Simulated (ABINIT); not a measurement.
# Quasiparticle gap of FeS2 (Marcasite) in ABINIT, part 2 of 3

Wanted: ground state, empty states, screening and self-energy for FeS2 (Marcasite).

ABINIT 10.8.3; PBE and many-body steps on it, plane waves. Known limits of the many-body steps: not at the basis limit; no spin polarisation; d states lean on the start; coarse k mesh.

So far. Step 2 (Ground state): The gap is indirect, with the least direct gap 0.27 eV higher.

### 3. Bands along the symmetry lines

Level of this step: DFT, PBE, plane waves, norm-conserving pseudopotentials (ABINIT).

The cheap functional maps the bands first; the places of the edges decide which points the dearer methods must see.

The input, run.abi:

```
acell 3*1.0 Angstrom
rprim 
  4.444600000000 0.000000000000 0.000000000000
  0.000000000000 5.424600000000 0.000000000000
  0.000000000000 0.000000000000 3.386400000000
ntypat 2
znucl 26 16
natom 6
typat 1 1 2 2 2 2
xred 
  0.000000000000 0.000000000000 0.000000000000
  0.500000000000 0.500000000000 0.500000000000
  0.200400000000 0.378700000000 0.000000000000
  0.799600000000 0.621300000000 0.000000000000
  0.700400000000 0.121300000000 0.500000000000
  0.299600000000 0.878700000000 0.500000000000
pp_dirpath "pseudos"
pseudos "Fe.upf, S.upf"
ecut 41
iscf -2
irdden 1
kptopt 0
nkpt 100
kpt 
  0.00000000 0.00000000 0.00000000
  0.06250000 0.00000000 0.00000000
  0.12500000 0.00000000 0.00000000
  0.18750000 0.00000000 0.00000000
  0.25000000 0.00000000 0.00000000
  0.31250000 0.00000000 0.00000000
  0.37500000 0.00000000 0.00000000
  0.43750000 0.00000000 0.00000000
  0.50000000 0.00000000 0.00000000
  0.50000000 0.06250000 0.00000000
  0.50000000 0.12500000 0.00000000
  0.50000000 0.18750000 0.00000000
  0.50000000 0.25000000 0.00000000
  0.50000000 0.31250000 0.00000000
  0.50000000 0.37500000 0.00000000
  0.50000000 0.43750000 0.00000000
  0.50000000 0.50000000 0.00000000
  0.43750000 0.50000000 0.00000000
  0.37500000 0.50000000 0.00000000
  0.31250000 0.50000000 0.00000000
  0.25000000 0.50000000 0.00000000
  0.18750000 0.50000000 0.00000000
  0.12500000 0.50000000 0.00000000
  0.06250000 0.50000000 0.00000000
  0.00000000 0.50000000 0.00000000
  0.00000000 0.43750000 0.00000000
  0.00000000 0.37500000 0.00000000
  0.00000000 0.31250000 0.00000000
  0.00000000 0.25000000 0.00000000
  0.00000000 0.18750000 0.00000000
  0.00000000 0.12500000 0.00000000
  0.00000000 0.06250000 0.00000000
  0.00000000 0.00000000 0.00000000
  0.00000000 0.00000000 0.06250000
  0.00000000 0.00000000 0.12500000
  0.00000000 0.00000000 0.18750000
  0.00000000 0.00000000 0.25000000
  0.00000000 0.00000000 0.31250000
  0.00000000 0.00000000 0.37500000
  0.00000000 0.00000000 0.43750000
  0.00000000 0.00000000 0.50000000
  0.06250000 0.00000000 0.50000000
  0.12500000 0.00000000 0.50000000
  0.18750000 0.00000000 0.50000000
  0.25000000 0.00000000 0.50000000
  0.31250000 0.00000000 0.50000000
  0.37500000 0.00000000 0.50000000
  0.43750000 0.00000000 0.50000000
  0.50000000 0.00000000 0.50000000
  0.50000000 0.06250000 0.50000000
  0.50000000 0.12500000 0.50000000
  0.50000000 0.18750000 0.50000000
  0.50000000 0.25000000 0.50000000
  0.50000000 0.31250000 0.50000000
  0.50000000 0.37500000 0.50000000
  0.50000000 0.43750000 0.50000000
  0.50000000 0.50000000 0.50000000
  0.43750000 0.50000000 0.50000000
  0.37500000 0.50000000 0.50000000
  0.31250000 0.50000000 0.50000000
  0.25000000 0.50000000 0.50000000
  0.18750000 0.50000000 0.50000000
  0.12500000 0.50000000 0.50000000
  0.06250000 0.50000000 0.50000000
  0.00000000 0.50000000 0.50000000
  0.00000000 0.43750000 0.50000000
  0.00000000 0.37500000 0.50000000
  0.00000000 0.31250000 0.50000000
  0.00000000 0.25000000 0.50000000
  0.00000000 0.18750000 0.50000000
  0.00000000 0.12500000 0.50000000
  0.00000000 0.06250000 0.50000000
  0.00000000 0.00000000 0.50000000
  0.50000000 0.00000000 0.00000000
  0.50000000 0.00000000 0.06250000
  0.50000000 0.00000000 0.12500000
  0.50000000 0.00000000 0.18750000
  0.50000000 0.00000000 0.25000000
  0.50000000 0.00000000 0.31250000
  0.50000000 0.00000000 0.37500000
  0.50000000 0.00000000 0.43750000
  0.50000000 0.00000000 0.50000000
  0.00000000 0.50000000 0.00000000
  0.00000000 0.50000000 0.06250000
  0.00000000 0.50000000 0.12500000
  0.00000000 0.50000000 0.18750000
  0.00000000 0.50000000 0.25000000
  0.00000000 0.50000000 0.31250000
  0.00000000 0.50000000 0.37500000
  0.00000000 0.50000000 0.43750000
  0.00000000 0.50000000 0.50000000
  0.50000000 0.50000000 0.00000000
  0.50000000 0.50000000 0.06250000
  0.50000000 0.50000000 0.12500000
  0.50000000 0.50000000 0.18750000
  0.50000000 0.50000000 0.25000000
  0.50000000 0.50000000 0.31250000
  0.50000000 0.50000000 0.37500000
  0.50000000 0.50000000 0.43750000
  0.50000000 0.50000000 0.50000000
istwfk *1
nband 35
nbdbuf 2
tolwfr 1e-08
nstep 40
prtwf 0
prtvol 0
indata_prefix "in"
outdata_prefix "out"
tmpdata_prefix "tmp"
```

Launch:

```bash
> OMP_NUM_THREADS=1 mpirun -n 16 abinit run.abi > log
```

Numbers of over 12 decimals in the logs are rounded to 6 here.

Log:

```text
.Version 10.8.3 of ABINIT. v10.8.2 released Aug 2026.

 Symmetries : space group Pn n m (# 58); Bravais oP (primitive ortho.)
[... echo of the input left out ...]
== DATASET  1 ==================================================================
-   mpi_nproc: 16, omp_nthreads: 1 (-1 if OMP is not activated)

--- !DatasetInfo
iteration_state: {dtset: 1, }
dimensions: {natom: 6, nkpt: 100, mband: 35, nsppol: 1, nspinor: 1, nspden: 1, mpw: 6944, }
cutoff_energies: {ecut:  41.0, pawecutdg:  -1.0, }
electrons: {nelect:   5.60000000E+01, charge:   0.00000000E+00, occopt:   1.00000000E+00, tsmear:   1.00000000E-02, }

 Real(R)+Recip(G) space primitive vectors, cartesian coordinates (Bohr,Bohr^-1):
 R(1)=  8.3990767  0.0000000  0.0000000  G(1)=  0.1190607  0.0000000  0.0000000
 R(2)=  0.0000000 10.2510083  0.0000000  G(2)=  0.0000000  0.0975514  0.0000000
 R(3)=  0.0000000  0.0000000  6.3993686  G(3)=  0.0000000  0.0000000  0.1562654
 Unit cell volume ucvol=  5.5097927E+02 bohr^3
 Angles (23,13,12)=  9.00000000E+01  9.00000000E+01  9.00000000E+01 degrees

 getcut: wavevector=  0.0000  0.0000  0.0000  ngfft=  50  60  40
         ecut(hartree)=     41.000   => boxcut(ratio)=   2.03062

--- Pseudopotential description ------------------------------------------------
- Fe Generated using ONCVPSP code by D. R. Hamann
- 26.00000  16.00000  171031                  znucl, zion, pspdat
12 -101130 2 -1 1426                          pspcod,pspxc,lmax,lloc,mmax
     nproj     2     2     2
  pspatm : epsatm=   15.00261711
         --- l  ekb(1:nproj) -->
             0   10.165788    1.464615
             1    1.604130   -0.486925
             2   -5.507915   -2.033348
 pspatm: atomic psp has been read  and splines computed

- S Generated using ONCVPSP code by D. R. Hamann
- 16.00000   6.00000  171031                  znucl, zion, pspdat
12 -101130 2 -1 1146                          pspcod,pspxc,lmax,lloc,mmax
     nproj     2     2     2
  pspatm : epsatm=    9.01821529
         --- l  ekb(1:nproj) -->
[...]
pspatm: atomic psp has been read  and splines computed

--------------------------------------------------------------------------------

================================================================================
 prteigrs : about to open file out_EIG
 Non-SCF case, kpt    1 (  0.00000  0.00000  0.00000), residuals and eigenvalues=
  2.85E-09  5.11E-09  3.39E-09  7.50E-09  3.89E-09  4.01E-09  3.70E-09  6.02E-09
  4.69E-09  5.32E-09  6.33E-09  6.04E-09  6.78E-09  4.97E-09  5.89E-09  8.94E-09
  6.65E-09  7.09E-09  9.10E-09  6.55E-09  9.80E-09  6.66E-09  2.37E-09  3.10E-09
[...]
-2.8419E+00 -2.8419E+00 -1.5989E+00 -1.5989E+00 -1.5949E+00 -1.5948E+00
 -1.5932E+00 -1.5932E+00 -2.7800E-01 -1.9568E-01 -1.1801E-01 -9.2644E-02
  5.9844E-02  1.1870E-01  1.3047E-01  1.5480E-01  1.8627E-01  1.8927E-01
[...]
4.1691E-01  4.1691E-01  4.2862E-01  4.2862E-01  5.8185E-01
 Non-SCF case, kpt  100 (  0.50000  0.50000  0.50000), residuals and eigenvalues=
[...]
2.0486E-01  2.0486E-01  2.4158E-01  2.4158E-01  2.9121E-01  2.9121E-01
  3.1914E-01  3.1914E-01  3.2985E-01  3.2985E-01  4.0217E-01  4.0217E-01
  4.1485E-01  4.1485E-01  4.3096E-01  4.3096E-01  5.7807E-01

--- !ResultsGS
iteration_state: {dtset: 1, }
comment   : Summary of ground state results
lattice_vectors:
- [  8.3990767,   0.0000000,   0.0000000, ]
- [  0.0000000,  10.2510083,   0.0000000, ]
- [  0.0000000,   0.0000000,   6.3993686, ]
lattice_lengths: [   8.39908,   10.25101,    6.39937, ]
lattice_angles: [ 90.000,  90.000,  90.000, ] # degrees, (23, 13, 12)
lattice_volume:   5.5097927E+02
convergence: {deltae:  0.000E+00, res2:  0.000E+00, residm:  9.992E-09, diffor:  0.000E+00, }
etotal    :  -2.94929740E+02
entropy   :   0.00000000E+00
fermie    :   3.40295897E-01
cartesian_stress_tensor: null
pressure_GPa: null
xred      :
- [  0.0000E+00,   0.0000E+00,   0.0000E+00, Fe]
- [  5.0000E-01,   5.0000E-01,   5.0000E-01, Fe]
- [  2.0040E-01,   3.7870E-01,   0.0000E+00,  S]
- [  7.9960E-01,   6.2130E-01,   0.0000E+00,  S]
- [  7.0040E-01,   1.2130E-01,   5.0000E-01,  S]
- [  2.9960E-01,   8.7870E-01,   5.0000E-01,  S]
cartesian_forces: null
force_length_stats: {min: null, max: null, mean: null, }

 Integrated electronic density in atomic spheres:
 ------------------------------------------------
 Atom  Sphere_radius  Integrated_density
[...]
================================================================================

 ----iterations are completed or convergence reached----

 Mean square residual over all n,k,spin=   52.932E-10; max=  99.920E-10
 reduced coordinates (array xred) for    6 atoms
[...]
cartesian coordinates (angstrom) at end:
    1      0.000000     0.000000     0.000000
    2      2.222300     2.712300     1.693200
    3      0.890698     2.054296     0.000000
    4      3.553902     3.370304     0.000000
    5      3.112998     0.658004     1.693200
    6      1.331602     4.766596     1.693200
 length scales=  1.889726125908  1.889726125908  1.889726125908 bohr
              =  1.000000000000  1.000000000000  1.000000000000 angstroms
 prteigrs : about to open file out_EIG
 Eigenvalues (hartree) for nkpt= 100  k points:
 kpt#   1, nband= 35, wtk=  1.00000, kpt=  0.0000  0.0000  0.0000 (reduced coord)
[...]
kpt#   2, nband= 35, wtk=  1.00000, kpt=  0.0625  0.0000  0.0000 (reduced coord)
[...]
kpt#   3, nband= 35, wtk=  1.00000, kpt=  0.1250  0.0000  0.0000 (reduced coord)
[...]
kpt#  99, nband= 35, wtk=  1.00000, kpt=  0.5000  0.5000  0.4375 (reduced coord)
[...]
0.42862    0.42862    0.58185
 kpt# 100, nband= 35, wtk=  1.00000, kpt=  0.5000  0.5000  0.5000 (reduced coord)
[...]
0.20192    0.20192    0.20486    0.20486    0.24158    0.24158    0.29121    0.29121
   0.31914    0.31914    0.32985    0.32985    0.40217    0.40217    0.41485    0.41485
   0.43096    0.43096    0.57807

== END DATASET(S) ==============================================================
================================================================================

 -outvars: echo values of variables after computation  --------
            nband          35
             nkpt         100
          spgroup          58
 [... the other variables as echoed above ...]

 Calculation completed.
```

Wall time 96 s (16 MPI ranks of Arm Neoverse N1, shared host); peak memory 1.4 GiB; 26 min of CPU time.

This step gave:

```
gap                        : 0.7859 eV
k of the valence top       : 0.4375, 0, 0
k of the conduction bottom : 0, 0.5, 0.5
least direct gap           : 1.083 eV
```

The gap is 0.786 eV, −0.044 eV from the run before at this level.

The electronic bands at the labelled points (eV, zero at the top of the highest filled band):

```
    point  band 25  band 26  band 27  band 28  band 29  band 30  band 31  band 32
        Γ    -0.98    -0.75    -0.72    -0.55     1.19     1.37     2.74     3.02
  halfway    -0.84    -0.75    -0.72    -0.41     1.49     1.77     2.07     2.15
        X    -0.67    -0.67    -0.12    -0.12     1.66     1.66     1.94     1.94
  halfway    -0.79    -0.79    -0.45    -0.45     1.69     1.69     1.75     1.75
        S    -1.11    -1.11    -0.89    -0.89     1.30     1.30     1.83     1.83
  halfway    -0.84    -0.84    -0.47    -0.47     1.39     1.39     2.30     2.30
        Y    -0.83    -0.83    -0.34    -0.34     1.10     1.10     2.36     2.36
  halfway    -0.97    -0.76    -0.57    -0.56     1.12     1.21     2.65     2.67
        Γ    -0.98    -0.75    -0.72    -0.55     1.19     1.37     2.74     3.02
  halfway    -0.95    -0.95    -0.18    -0.07     1.50     1.60     1.67     2.40
        Z    -0.92    -0.92    -0.38    -0.38     1.38     1.38     1.60     1.60
  halfway    -0.84    -0.84    -0.33    -0.33     1.26     1.26     1.80     1.80
        U    -0.77    -0.77    -0.31    -0.31     1.46     1.46     1.98     1.98
  halfway    -0.89    -0.89    -0.32    -0.32     1.50     1.50     1.86     1.86
        R    -0.62    -0.62    -0.33    -0.33     1.64     1.64     1.98     1.98
  halfway    -1.08    -1.08    -0.34    -0.34     1.15     1.15     2.15     2.15
        T    -1.41    -1.41    -0.35    -0.35     0.79     0.79     2.07     2.07
  halfway    -1.00    -1.00    -0.36    -0.36     1.03     1.03     1.92     1.92
        Z    -0.92    -0.92    -0.38    -0.38     1.38     1.38     1.60     1.60
jump to X    -0.67    -0.67    -0.12    -0.12     1.66     1.66     1.94     1.94
  halfway    -0.88    -0.88    -0.24    -0.24     1.02     1.02     2.23     2.23
        U    -0.77    -0.77    -0.31    -0.31     1.46     1.46     1.98     1.98
jump to Y    -0.83    -0.83    -0.34    -0.34     1.10     1.10     2.36     2.36
  halfway    -0.93    -0.93    -0.02    -0.02     1.31     1.31     1.78     1.78
        T    -1.41    -1.41    -0.35    -0.35     0.79     0.79     2.07     2.07
jump to S    -1.11    -1.11    -0.89    -0.89     1.30     1.30     1.83     1.83
```

### 4. Empty states on the mesh, 4×2×4 mesh, 297 bands

The sums over transitions need many empty states on a uniform mesh; this step solves for them.

The input, run.abi:

```
acell 3*1.0 Angstrom
rprim 
  4.444600000000 0.000000000000 0.000000000000
  0.000000000000 5.424600000000 0.000000000000
  0.000000000000 0.000000000000 3.386400000000
ntypat 2
znucl 26 16
natom 6
typat 1 1 2 2 2 2
xred 
  0.000000000000 0.000000000000 0.000000000000
  0.500000000000 0.500000000000 0.500000000000
  0.200400000000 0.378700000000 0.000000000000
  0.799600000000 0.621300000000 0.000000000000
  0.700400000000 0.121300000000 0.500000000000
  0.299600000000 0.878700000000 0.500000000000
pp_dirpath "pseudos"
pseudos "Fe.upf, S.upf"
ecut 41
ngkpt 4 2 4
nshiftk 1
shiftk 0 0 0
kptopt 1
chksymbreak 0
iscf -2
irdden 1
istwfk *1
nband 297
nbdbuf 26
tolwfr 1e-09
nstep 60
prtvol 0
indata_prefix "in"
outdata_prefix "out"
tmpdata_prefix "tmp"
```

Log:

```text
.Version 10.8.3 of ABINIT. v10.8.2 released Aug 2026.

 Symmetries : space group Pn n m (# 58); Bravais oP (primitive ortho.)
[... echo of the input left out ...]
== DATASET  1 ==================================================================
-   mpi_nproc: 16, omp_nthreads: 1 (-1 if OMP is not activated)
-    --> not optimal distribution: autoparal keyword recommended in input file <--

--- !DatasetInfo
iteration_state: {dtset: 1, }
dimensions: {natom: 6, nkpt: 18, mband: 297, nsppol: 1, nspinor: 1, nspden: 1, mpw: 6944, }
cutoff_energies: {ecut:  41.0, pawecutdg:  -1.0, }
electrons: {nelect:   5.60000000E+01, charge:   0.00000000E+00, occopt:   1.00000000E+00, tsmear:   1.00000000E-02, }

 Real(R)+Recip(G) space primitive vectors, cartesian coordinates (Bohr,Bohr^-1):
 R(1)=  8.3990767  0.0000000  0.0000000  G(1)=  0.1190607  0.0000000  0.0000000
 R(2)=  0.0000000 10.2510083  0.0000000  G(2)=  0.0000000  0.0975514  0.0000000
 R(3)=  0.0000000  0.0000000  6.3993686  G(3)=  0.0000000  0.0000000  0.1562654
 Unit cell volume ucvol=  5.5097927E+02 bohr^3
 Angles (23,13,12)=  9.00000000E+01  9.00000000E+01  9.00000000E+01 degrees

 getcut: wavevector=  0.0000  0.0000  0.0000  ngfft=  50  60  40
         ecut(hartree)=     41.000   => boxcut(ratio)=   2.03062

--- Pseudopotential description ------------------------------------------------
- Fe Generated using ONCVPSP code by D. R. Hamann
- 26.00000  16.00000  171031                  znucl, zion, pspdat
12 -101130 2 -1 1426                          pspcod,pspxc,lmax,lloc,mmax
     nproj     2     2     2
  pspatm : epsatm=   15.00261711
         --- l  ekb(1:nproj) -->
             0   10.165788    1.464615
             1    1.604130   -0.486925
             2   -5.507915   -2.033348
 pspatm: atomic psp has been read  and splines computed

- S Generated using ONCVPSP code by D. R. Hamann
- 16.00000   6.00000  171031                  znucl, zion, pspdat
12 -101130 2 -1 1146                          pspcod,pspxc,lmax,lloc,mmax
     nproj     2     2     2
  pspatm : epsatm=    9.01821529
         --- l  ekb(1:nproj) -->
[...]
pspatm: atomic psp has been read  and splines computed

--------------------------------------------------------------------------------

================================================================================
 prteigrs : about to open file out_EIG
 Non-SCF case, kpt    1 (  0.00000  0.00000  0.00000), residuals and eigenvalues=
  9.31E-10  8.54E-10  2.57E-10  2.17E-10  2.70E-10  2.28E-10  2.58E-10  2.75E-10
  6.79E-10  3.52E-10  3.16E-10  3.43E-10  3.22E-10  5.49E-10  7.41E-10  3.48E-10
  4.40E-11  3.63E-10  9.31E-11  6.90E-11  3.55E-10  7.38E-10  7.37E-11  8.50E-10
[...]
2.19E-03
 -2.8419E+00 -2.8419E+00 -1.5989E+00 -1.5989E+00 -1.5949E+00 -1.5948E+00
 -1.5932E+00 -1.5932E+00 -2.7800E-01 -1.9568E-01 -1.1801E-01 -9.2644E-02
  5.9844E-02  1.1870E-01  1.3047E-01  1.5480E-01  1.8627E-01  1.8927E-01
[...]
4.4431E+00  4.4438E+00  4.4492E+00  4.4507E+00  4.4664E+00  4.4781E+00
  4.4792E+00  4.5169E+00  4.5178E+00  4.5429E+00  4.5502E+00  4.5525E+00
[...]
prteigrs : prtvol=0 or 1, do not print more k-points.

--- !ResultsGS
iteration_state: {dtset: 1, }
comment   : Summary of ground state results
lattice_vectors:
- [  8.3990767,   0.0000000,   0.0000000, ]
- [  0.0000000,  10.2510083,   0.0000000, ]
- [  0.0000000,   0.0000000,   6.3993686, ]
lattice_lengths: [   8.39908,   10.25101,    6.39937, ]
lattice_angles: [ 90.000,  90.000,  90.000, ] # degrees, (23, 13, 12)
lattice_volume:   5.5097927E+02
convergence: {deltae:  0.000E+00, res2:  0.000E+00, residm:  9.994E-10, diffor:  0.000E+00, }
etotal    :  -2.94929740E+02
entropy   :   0.00000000E+00
fermie    :   3.40295897E-01
cartesian_stress_tensor: null
pressure_GPa: null
xred      :
- [  0.0000E+00,   0.0000E+00,   0.0000E+00, Fe]
- [  5.0000E-01,   5.0000E-01,   5.0000E-01, Fe]
- [  2.0040E-01,   3.7870E-01,   0.0000E+00,  S]
- [  7.9960E-01,   6.2130E-01,   0.0000E+00,  S]
- [  7.0040E-01,   1.2130E-01,   5.0000E-01,  S]
- [  2.9960E-01,   8.7870E-01,   5.0000E-01,  S]
cartesian_forces: null
force_length_stats: {min: null, max: null, mean: null, }

 Integrated electronic density in atomic spheres:
 ------------------------------------------------
 Atom  Sphere_radius  Integrated_density
[...]
================================================================================

 ----iterations are completed or convergence reached----

 Mean square residual over all n,k,spin=   44.215E-11; max=  99.937E-11
 reduced coordinates (array xred) for    6 atoms
[...]
0.700400000000      0.121300000000      0.500000000000
       0.299600000000      0.878700000000      0.500000000000

 cartesian coordinates (angstrom) at end:
    1      0.000000     0.000000     0.000000
    2      2.222300     2.712300     1.693200
    3      0.890698     2.054296     0.000000
    4      3.553902     3.370304     0.000000
    5      3.112998     0.658004     1.693200
    6      1.331602     4.766596     1.693200
 length scales=  1.889726125908  1.889726125908  1.889726125908 bohr
              =  1.000000000000  1.000000000000  1.000000000000 angstroms
 prteigrs : about to open file out_EIG
 Eigenvalues (hartree) for nkpt=  18  k points:
 kpt#   1, nband=297, wtk=  0.03125, kpt=  0.0000  0.0000  0.0000 (reduced coord)
[...]
4.39931    4.42599    4.44306    4.44379    4.44923    4.45066    4.46645    4.47808
   4.47918    4.51691    4.51780    4.54292    4.55020    4.55252    4.55567    4.55862
   4.56532
 prteigrs : prtvol=0 or 1, do not print more k-points.

== END DATASET(S) ==============================================================
================================================================================

 -outvars: echo values of variables after computation  --------
            nband         297
             nkpt          18
          spgroup          58
 [... the other variables as echoed above ...]

 Calculation completed.
```

It took 6.6 min on 16 MPI ranks; peak memory 1.9 GiB; 1.8 h of CPU time.

Numbers from this step:

| Property | Result |
| --- | --- |
| gap | 0.8106 eV |
| k of the valence top | 0, 0.5, 0.25 |
| k of the conduction bottom | 0, 0.5, 0.5 |
| least direct gap | 1.134 eV |
| k points computed | 18 |
| lowest point of the top converged band, above the valence top | 104.0648 eV |

On this mesh the gap is 0.811 eV.

(Continued in part 3 of 3.)

[Paths, hosts, dates, memory and timing lines, banners, echoed tables and standing remarks are left out of the program output.]

[Logs are printed without paths, hosts, clocks, repeated set-up lines and the standing remarks that a program may print on its own settings, such as how far it seeks lower states.]

[Runs of the session that timed out or met a known fault of the program may be left out.]

[Hosts, paths, dates, database ids (printed as entryN), source tags and the programs' standing remarks are cut or masked in the printed files.]

[G0W0 gaps are taken among the corrected bands and points alone; a level outside them can change the order at an edge.]

[Where the unnamed code stands beside ABINIT at settings called matched, ABINIT's density can come from a denser mesh and the files from another edition; pairs whose starting gaps differed by over 0.03 eV were left out, so agreement reads better than it is.]
